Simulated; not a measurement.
# The valence band of GaSb as photoemission sees it, part 2 of 3

What would valence photoemission of GaSb look like, and what sets its shape?

DFT, PBEsol, plane-wave PAW, default files, scalar-relativistic (the session's first sound run).

So far. Step 2 (Self-consistent run, DOS and bands): The DOS rests on a finite mesh, so a small value at the Fermi level is uncertain. At the Fermi level the DOS is 0.00 states/eV a cell, a small value.

The database entry behind the starting cell differs from later determinations by our own check (about 0.4 % long), so it need not match the best structure at ambient conditions.

## Step 3: With spin–orbit coupling

This step: DFT, PBEsol, plane-wave PAW, default files, with spin-orbit coupling.

Spin–orbit coupling splits and shifts levels of heavy atoms, so the bands are solved again with spinors.

File input.yaml:

```yaml
crystal:
  lattice:
    - [0.0, 3.059, 3.059]
    - [3.059, 0.0, 3.059]
    - [3.059, 3.059, 0.0]
  atoms:
    - { symbol: Sb, position: [0.75, 0.75, 0.75] }
    - { symbol: Ga, position: [0.0, 0.0, 0.0] }
kpoints:
  mp_grid: { grid: [12, 12, 12] }
  band_path:
    path:
      - [[0.0, 0.0, 0.0], [-0.5, -0.5, 0.0], [-0.375, -0.375, 0.25]]
      - [[-0.375, 0.0, 0.375], [0.0, 0.0, 0.0], [0.0, 0.0, 0.5], [-0.5, -0.25, 0.25], [-0.5, -0.5, 0.0]]
    npoints: 15
scf:
  occupations: { method: fermi_dirac, width: 0.05 }
  n_extra_bands: 16
hamiltonian:
  xc: pbesol
  pseudopotentials: { kind: paw_fr }
output:
  forces: true
  stress: true
  dos:
    projected: true
    de: 0.05
    e_range: [-36, 12]
    nscf_kmesh: { grid: [18, 18, 18] }
    method: { smearing: { sigma: 0.08, scheme: gaussian } }
  fatbands: true
magnetization:
  noncollinear: true
  spin_orbit: true
```

On the command line:

```console
$ dft run input.yaml --threads 2 --pin off --max-ram 4096MiB --backend cpu --events-out ev --progress --plain --runs-dir out
```

It took 29 s on 2 threads of AMD EPYC 9R45, shared host; peak memory 0.81 GiB.

This step gave:

- free energy: -10153.9680 eV
- energy at zero smearing: -10153.9678 eV
- Fermi energy: 7.792 eV
- pressure: -0.1341 GPa
- DOS at the Fermi level: 0.0187 states/eV/cell

The electronic bands at the labelled points (eV, zero at the Fermi level; # counts the bands kept):

```
          point     #5     #6     #7     #8     #9    #10   #11   #12
              Γ  -0.27  -0.27  -0.02  -0.02  -0.02  -0.02  2.37  2.37
0.47 of the way  -1.96  -1.96  -1.67  -1.67   1.03   1.03  2.48  2.48
              X  -2.97  -2.97  -2.71  -2.71   0.60   0.60  0.92  0.92
0.47 of the way  -3.37  -3.22  -2.75  -2.71   0.79   0.83  1.56  1.61
              U  -4.01  -3.80  -2.46  -2.44   1.08   1.10  3.50  3.64
      jump to K  -4.01  -3.80  -2.46  -2.44   1.08   1.10  3.50  3.64
0.47 of the way  -2.97  -2.74  -1.07  -1.05   1.62   1.75  3.64  3.67
              Γ  -0.27  -0.27  -0.02  -0.02  -0.02  -0.02  2.37  2.37
0.53 of the way  -1.24  -1.24  -0.81  -0.81   0.47   0.47  3.33  3.33
              L  -1.63  -1.63  -1.21  -1.21   0.10   0.10  3.42  3.42
0.47 of the way  -3.38  -3.18  -2.12  -2.00   1.81   1.98  3.10  3.14
              W  -3.82  -3.50  -3.39  -3.37   3.18   3.58  3.99  4.04
0.47 of the way  -3.50  -3.25  -3.13  -3.12   1.65   1.83  1.99  2.01
              X  -2.97  -2.97  -2.71  -2.71   0.60   0.60  0.92  0.92
```

Of the projections kept (Sb s, Sb p, Ga s, Ga p, not projected), the largest for each band there; the rest of the weight can lie on other orbitals:

```
point         #5         #6         #7         #8         #9        #10        #11        #12
    Γ  Ga s 0.58  Ga s 0.58  Sb p 0.77  Sb p 0.77  Sb p 0.77  Sb p 0.77  Ga p 0.81  Ga p 0.81
    X  Sb p 0.61  Sb p 0.61  Sb p 0.58  Sb p 0.58  Sb p 0.51  Sb p 0.51  Ga p 0.65  Ga p 0.65
    U  Sb p 0.57  Sb p 0.55  Sb p 0.61  Sb p 0.61  Ga p 0.32  Ga p 0.35  Ga p 0.29  Sb p 0.28
    K  Sb p 0.57  Sb p 0.55  Sb p 0.61  Sb p 0.61  Ga p 0.32  Ga p 0.35  Ga p 0.29  Sb p 0.28
    Γ  Ga s 0.58  Ga s 0.58  Sb p 0.77  Sb p 0.77  Sb p 0.77  Sb p 0.77  Ga p 0.81  Ga p 0.81
    L  Sb p 0.68  Sb p 0.68  Sb p 0.65  Sb p 0.65  Ga s 0.35  Ga s 0.35  Ga p 0.58  Ga p 0.58
```

The DOS has structure finer than the step of the table below, so its rows give means over 1 eV, whole bins alone (the curve runs from -31.4 to 8.12 eV). Peaks (eV: height): total -29.7: 23.8, -28.4: 31.1, -15.5: 21.8, -15.1: 32.7; Sb 5p -6.6: 0.758, -3.6: 0.745, -2.6: 0.994, 1.5: 0.730; Ga 4p -2.8: 0.646, 1.5: 0.557, 3.2: 1.27, 4.1: 0.754; Sb 5s -9.4: 0.863, -6.6: 0.135, 1.5: 0.211; Ga 4s -10.2: 0.226, -6.6: 0.884, 1.4: 0.451.

Table of DOS by E, zero at the Fermi level; means over each step; values in states/eV/cell:

```
E (eV)   total    Sb 5p    Ga 4p    Sb 5s    Ga 4s    Ga 3d    Sb 4d
   -30    3.83   7.6e-5  0.00336   9.0e-6  0.00133   5.2e-4     3.83
   -29    1.20   2.4e-5  0.00117   3.0e-6   4.8e-4   2.0e-4     1.19
   -28    4.97   9.6e-5  0.00481   1.3e-5  0.00189   8.4e-4     4.97
   -27       0        0        0        0        0        0        0
   -26       0        0        0        0        0        0        0
   -25       0        0        0        0        0        0        0
   -24       0        0        0        0        0        0        0
   -23       0        0        0        0        0        0        0
   -22       0        0        0        0        0        0        0
   -21       0        0        0        0        0        0        0
   -20       0        0        0        0        0        0        0
   -19       0        0        0        0        0        0        0
   -18       0        0        0        0        0        0        0
   -17       0        0        0        0        0        0        0
   -16    2.15  0.00430   8.8e-4  0.00562   1.5e-4     2.14   3.5e-4
   -15    7.85   0.0168  0.00277   0.0167   5.2e-4     7.81  0.00119
   -14       0        0        0        0        0        0        0
   -13       0        0        0        0        0        0        0
   -12  0.0430   8.8e-4  0.00268   0.0234   0.0158   6.5e-5        0
   -11   0.486   0.0235   0.0794    0.249    0.129  0.00303   7.5e-5
   -10    1.15   0.0455    0.253    0.663    0.173   0.0137   3.6e-4
    -9   0.318  0.00389   0.0864    0.210   0.0119  0.00465   6.3e-5
    -8       0        0        0        0        0        0        0
    -7   0.719    0.272   0.0462   0.0350    0.360   9.8e-4   9.4e-4
    -6   0.740    0.274   0.0856   0.0831    0.291  0.00197   7.4e-4
    -5   0.289    0.107   0.0350   0.0485   0.0956  0.00120   2.6e-4
    -4   0.692    0.361    0.238   0.0330   0.0544  0.00189   3.8e-4
    -3    1.44    0.801    0.534   0.0327   0.0563  0.00357   9.0e-4
    -2    1.47    0.893    0.512   0.0186   0.0324  0.00489  0.00113
    -1   0.612    0.402    0.187  0.00614   0.0102  0.00274   5.5e-4
     0  0.0834   0.0391   0.0198  0.00902   0.0135   2.9e-4   7.1e-5
     1    1.03    0.345    0.264    0.115    0.237  0.00175  0.00101
     2    1.21    0.382    0.372    0.127    0.212  0.00159  0.00109
     3    1.41    0.337    0.726   0.0963   0.0748  0.00151  0.00194
     4    1.46    0.401    0.671   0.0433   0.0465  0.00158  0.00155
     5    1.29    0.329    0.511   0.0493   0.0404  0.00104   8.5e-4
     6    1.18    0.246    0.389   0.0495   0.0334   5.9e-4   4.5e-4
     7    1.40    0.158    0.235   0.0178   0.0187   4.2e-4   2.7e-4
```

Simulated valence spectra by photon energy, shown to 13 eV, since a deeper line would dwarf them at some energies; the 100 % can be that line's tail at the edge; this run's widths, added to any smearing of the DOS itself: Gaussian 0.15 eV, Lorentzian 0.1 eV plus 0.05 an eV of depth. The intensity by binding energy, zero at the Fermi level; values in % of the maximum within 13 eV:

```
binding energy (eV)  21.2 eV  60 eV  1486.7 eV  8047.8 eV
                 -1     1.03   7.27       4.17       1.32
                  0     3.75   8.50       7.06       3.23
                  1     41.7   17.7       42.3       27.7
                  2     93.7   29.9       92.0       61.9
                  3     82.5   28.8       85.8       58.4
                  4     37.9   21.1       47.6       33.3
                  5     14.1   19.6       33.4       26.4
                  6     25.5   28.5       60.6       50.8
                  7     21.4   29.7       56.4       45.4
                  8     2.73   21.4       18.4       10.2
                  9     4.17   30.1       40.0       33.7
                 10     11.1   49.9       98.7       97.9
                 11     4.65   48.5       62.9       49.0
                 12        -   59.4       44.5       13.5
```

Spectra as before, but with a recipe of its own (widths, and in some runs the light), which changes peak heights and what is resolved: Gaussian 0.15 eV, Lorentzian 0.1 eV plus 0.05 times the binding energy, unpolarised light, analyser at 54.7°, Fermi edge at 300 K; some photon energies differ too.

Side by side:

```
                               quantity  this run  base run  difference
DOS at the Fermi level (states/eV/cell)    0.0187  2.000e-4      0.0185
```

## Step 4: With r²SCAN

This step: DFT, r2SCAN, plane-wave PAW, default files, scalar-relativistic.

The run is repeated with r²SCAN on the same cell, to see how much the levels hang on the functional.

input.yaml, the sections that differ from step 3:

```yaml
scf:
  occupations: { method: fermi_dirac, width: 0.05 }
  n_extra_bands: 8
hamiltonian:
  xc: r2scan
  pseudopotentials: { kind: paw }
output:
  forces: true
  stress: true
  dos:
    projected: true
    de: 0.05
    e_range: [-36, 12]
    nscf_kmesh: { grid: [18, 18, 18] }
  fatbands: true
# crystal, kpoints: as in step 3
# magnetization: removed
```

The job ended after 11 s (2 threads; peak memory 0.61 GiB; 22 s of CPU time).

This step gave:

* free energy: -10289.8653 eV
* Fermi energy: 7.791 eV
* gap by band count: 0.4656 eV
* pressure: 0.3875 GPa
* share of occupied states in no projected shell: 0.0016 of the occupied states in the window
* DOS at the Fermi level: 0 states/eV/cell
* gap on the path: 0.4660 eV

The electronic bands at the labelled points (eV, zero at the Fermi level; v1 is the highest filled band, c1 the lowest empty one):

```
          point      v4     v3     v2     v1    c1    c2    c3    c4
              Γ  -12.21  -0.29  -0.29  -0.29  0.18  2.70  2.70  2.70
0.47 of the way  -11.44  -4.11  -1.90  -1.90  1.26  2.84  5.33  5.33
              X   -9.61  -7.32  -2.98  -2.98  0.84  1.20  9.02  9.02
0.47 of the way   -9.61  -7.28  -3.40  -2.89  1.07  1.87  8.20  8.37
              U   -9.68  -7.12  -4.03  -2.58  1.37  3.92  6.83  6.99
      jump to K   -9.68  -7.12  -4.03  -2.58  1.37  3.92  6.83  6.99
0.47 of the way  -11.13  -5.08  -2.94  -1.13  1.99  3.93  4.18  4.94
              Γ  -12.21  -0.29  -0.29  -0.29  0.18  2.70  2.70  2.70
0.53 of the way  -11.48  -4.64  -1.08  -1.08  0.77  3.66  3.66  5.65
              L  -10.49  -6.86  -1.50  -1.50  0.41  3.74  3.74  6.65
0.47 of the way  -10.16  -6.82  -3.36  -2.17  2.19  3.43  5.31  6.74
              W   -9.56  -7.17  -3.76  -3.53  3.74  4.34  4.54  4.83
0.47 of the way   -9.59  -7.24  -3.45  -3.31  2.02  2.30  6.97  7.05
              X   -9.61  -7.32  -2.98  -2.98  0.84  1.20  9.02  9.02
```

Of the projections kept (Sb s, Sb p, Ga s, Ga p, not projected), the largest for each band there; the rest of the weight can lie on other orbitals:

```
point         v4         v3         v2         v1         c1         c2                  c3                  c4
    Γ  Sb s 0.57  Sb p 0.79  Sb p 0.79  Sb p 0.79  Ga s 0.57  Ga p 0.77           Ga p 0.77           Ga p 0.77
    X  Sb s 0.68  Ga s 0.57  Sb p 0.60  Sb p 0.60  Sb p 0.51  Ga p 0.64           Ga p 0.57           Ga p 0.57
    U  Sb s 0.66  Ga s 0.56  Sb p 0.56  Sb p 0.61  Ga p 0.33  Sb p 0.27  not projected 0.33           Ga p 0.55
    K  Sb s 0.66  Ga s 0.56  Sb p 0.56  Sb p 0.61  Ga p 0.33  Sb p 0.27  not projected 0.33           Ga p 0.55
    Γ  Sb s 0.57  Sb p 0.79  Sb p 0.79  Sb p 0.79  Ga s 0.57  Ga p 0.77           Ga p 0.77           Ga p 0.77
    L  Sb s 0.58  Sb p 0.41  Sb p 0.67  Sb p 0.67  Ga s 0.36  Ga p 0.56           Ga p 0.56  not projected 0.92
```

Simulated valence spectra by photon energy, shown to 13 eV, since a deeper line would dwarf them at some energies; the 100 % can be that line's tail at the edge; this run's widths, added to any smearing of the DOS itself: Gaussian 0.6 eV, Lorentzian 0.1 eV plus 0.05 an eV of depth. Intensity against binding energy, zero at the Fermi level; values in % of the maximum within 13 eV:

```
binding energy (eV)  21.2 eV  150 eV  1486.7 eV  9251.7 eV
               -1.0     1.06    3.07       4.44       1.42
               -0.5     1.59    3.33       5.10       1.83
                0.0     3.84    3.90       7.33       3.44
                0.5     16.2    6.15       18.8       12.0
                1.0     40.1    10.3       40.9       28.6
                1.5     73.8    15.9       72.4       51.9
                2.0     94.0    19.5       92.3       66.8
                2.5     99.8    20.8       99.5       72.4
                3.0     92.1    20.1       94.4       69.0
                3.5     74.3    18.1       79.7       58.6
                4.0     48.2    14.7       56.8       42.0
                4.5     18.6    11.1       32.0       24.8
                5.0     14.2    11.6       31.6       25.9
                5.5     16.8    13.7       39.2       33.5
                6.0     23.1    16.9       53.2       46.9
                6.5     33.9    21.7       76.1       68.6
                7.0     31.3    22.1       73.7       65.4
                7.5     12.0    16.4       35.6       27.5
                8.0     4.01    15.1       20.4       12.2
                8.5     2.54    16.9       20.3       11.9
                9.0     3.03    21.1       28.6       21.5
                9.5     6.45    30.6       56.8       56.4
               10.0     10.6    41.6       89.2       95.4
               10.5     10.2    45.8       91.4       94.6
               11.0     6.48    47.0       75.8       70.6
               11.5        -    51.0       62.0       48.0
               12.0        -    59.6       52.5       28.6
               12.5        -    75.5       50.2       14.6
```

Spectra as before, but with a recipe of its own (widths, and in some runs the light), which changes peak heights and what is resolved: Gaussian 0.6 eV, Lorentzian 0.1 eV plus 0.05 times the binding energy, unpolarised light, analyser at 45°, Fermi edge at 77 K; some photon energies differ too.

The two runs compared:

```
                               quantity  this run  base run  difference
DOS at the Fermi level (states/eV/cell)         0  2.000e-4     -2.0e-4
```

At this level the gap is 0.47 eV on the path.

## Step 5: With RPBE

This step: DFT, RPBE, plane-wave PAW, default files, scalar-relativistic.

The run is repeated with RPBE on the same cell, to see how much the levels hang on the functional.

input.yaml: that of step 4 with these lines changed.

```diff
@@ -19,3 +19,3 @@
 hamiltonian:
-  xc: r2scan
+  xc: rpbe
   pseudopotentials: { kind: paw }
```

Wall time 5.9 s (2 threads); peak memory 0.45 GiB.

Numbers from this step:

```
free energy                                    : -10282.1199 eV
energy at zero smearing                        : -10282.1198 eV
Fermi energy                                   : 7.940 eV
gap by band count                              : 0.1333 eV
pressure                                       : 3.909 GPa
share of occupied states in no projected shell : 0.0015 of the occupied states in the window
gap on the path                                : 0.134 eV
```

The electronic bands at the labelled points (eV, zero at the Fermi level; v1 is the highest filled band, c1 the lowest empty one):

```
          point      v4     v3     v2     v1     c1    c2    c3    c4
              Γ  -11.60  -0.15  -0.15  -0.15  -0.02  2.65  2.65  2.65
0.47 of the way  -10.87  -3.91  -1.69  -1.69   1.26  2.71  5.14  5.14
              X   -9.15  -6.92  -2.71  -2.71   0.84  1.21  8.61  8.61
0.47 of the way   -9.14  -6.88  -3.12  -2.63   1.06  1.84  7.83  8.00
              U   -9.22  -6.74  -3.73  -2.33   1.34  3.80  6.54  6.71
      jump to K   -9.22  -6.74  -3.73  -2.33   1.34  3.80  6.54  6.71
0.47 of the way  -10.57  -4.81  -2.69  -0.95   1.88  3.81  4.04  4.78
              Γ  -11.60  -0.15  -0.15  -0.15  -0.02  2.65  2.65  2.65
0.53 of the way  -10.90  -4.38  -0.90  -0.90   0.69  3.56  3.56  5.41
              L   -9.97  -6.47  -1.30  -1.30   0.34  3.64  3.64  6.50
0.47 of the way   -9.66  -6.44  -3.10  -1.95   2.10  3.35  5.11  6.48
              W   -9.11  -6.78  -3.47  -3.25   3.58  4.27  4.32  4.69
0.47 of the way   -9.13  -6.85  -3.17  -3.03   1.96  2.26  6.70  6.76
              X   -9.15  -6.92  -2.71  -2.71   0.84  1.21  8.61  8.61
```

Of the projections kept (Sb s, Sb p, Ga s, Ga p, not projected), the largest for each band there; the rest of the weight can lie on other orbitals:

```
point         v4         v3         v2         v1         c1         c2                  c3                  c4
    Γ  Sb s 0.58  Sb p 0.79  Sb p 0.79  Sb p 0.79  Ga s 0.58  Ga p 0.77           Ga p 0.77           Ga p 0.77
    X  Sb s 0.69  Ga s 0.58  Sb p 0.60  Sb p 0.60  Sb p 0.52  Ga p 0.65           Ga p 0.57           Ga p 0.57
    U  Sb s 0.67  Ga s 0.57  Sb p 0.56  Sb p 0.61  Ga p 0.33  Ga p 0.28  not projected 0.32           Ga p 0.55
    K  Sb s 0.67  Ga s 0.57  Sb p 0.56  Sb p 0.61  Ga p 0.33  Ga p 0.28  not projected 0.32           Ga p 0.55
    Γ  Sb s 0.58  Sb p 0.79  Sb p 0.79  Sb p 0.79  Ga s 0.58  Ga p 0.77           Ga p 0.77           Ga p 0.77
    L  Sb s 0.58  Sb p 0.41  Sb p 0.67  Sb p 0.67  Ga s 0.35  Ga p 0.56           Ga p 0.56  not projected 0.92
```

Side by side:

```
                               quantity  this run  base run  difference
DOS at the Fermi level (states/eV/cell)         0  2.000e-4     -2.0e-4
```

On this path the gap is direct, 0.13 eV, with the valence top at Γ and the conduction bottom at Γ.

(Continued in part 3 of 3.)

[Logs are printed without paths, hosts, clocks, repeated set-up lines and the standing remarks that a program may print on its own settings, such as how far it seeks lower states.]

[Hosts, paths, dates, database ids (printed as entryN), source tags and the programs' standing remarks are cut or masked in the printed files.]

[Maps of the electrostatic potential energy from the program leave out the sawtooth potential of an applied field or a dipole correction, so their vacuum need not be flat; work functions include it.]

[Peak lists hold at most the 14 tallest peaks of each spectrum; further lines can be left out.]
